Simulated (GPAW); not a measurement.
An input for GPAW 26.7.0 (SrTiO3 (Tausonite)):

```python
import json
import numpy as np
from gpaw.mpi import world
from gpaw.response.g0w0 import G0W0

gw = G0W0('full.gpw',
    filename='gw',
    kpts=[0, 9],
    bands=(18, 22),
    ecut=105,
    nbands=145,
    integrate_gamma='WS',
    ppa=True)
gw.calculate()
res = {mode: {k: v for k, v in r.items() if k != 'sigma_eskwn'}
       for mode, r in gw.all_results.items()}

if world.rank == 0:
    with open('result.json', 'w') as f:
        json.dump(res, f, default=lambda x: x.tolist())
```

```sh
mpirun -n 4 gpaw python run.py
```

The stored states that it reads are on a 4×4×4 mesh. It takes space group Pm-3m (No. 221, cubic). The conventional cell has a = 3.905 Å, b = 3.905 Å, c = 3.905 Å, α = 90.00°, β = 90.00°, γ = 90.00°. Sr has 12 O at 2.76 Å nearest. Nearest to Ti lie 6 O at 1.95 Å. O has 2 Ti at 1.95 Å and 4 Sr at 2.76 Å nearest. Farther neighbours and most contacts between anions are not listed.

Q: How long will it take on 4 MPI ranks of Arm Neoverse V1, shared host, and how much memory?

It took 64 s; on shared hardware allow 32 s to 2.1 min. Peak host memory was 1.8 GiB.

The screening grows as filled bands × empty bands × pairs of k points, times the square of the screening basis for the matrix.

[Paths, hosts, dates, memory and timing lines, banners, echoed tables and standing remarks are left out of the program output.]

[Logs are printed without paths, hosts, clocks, repeated set-up lines and the standing remarks that a program may print on its own settings, such as how far it seeks lower states.]

[Runs of the session that timed out or met a known fault of the program may be left out.]

[Hosts, paths, dates, database ids (printed as entryN), source tags and the programs' standing remarks are cut or masked in the printed files.]
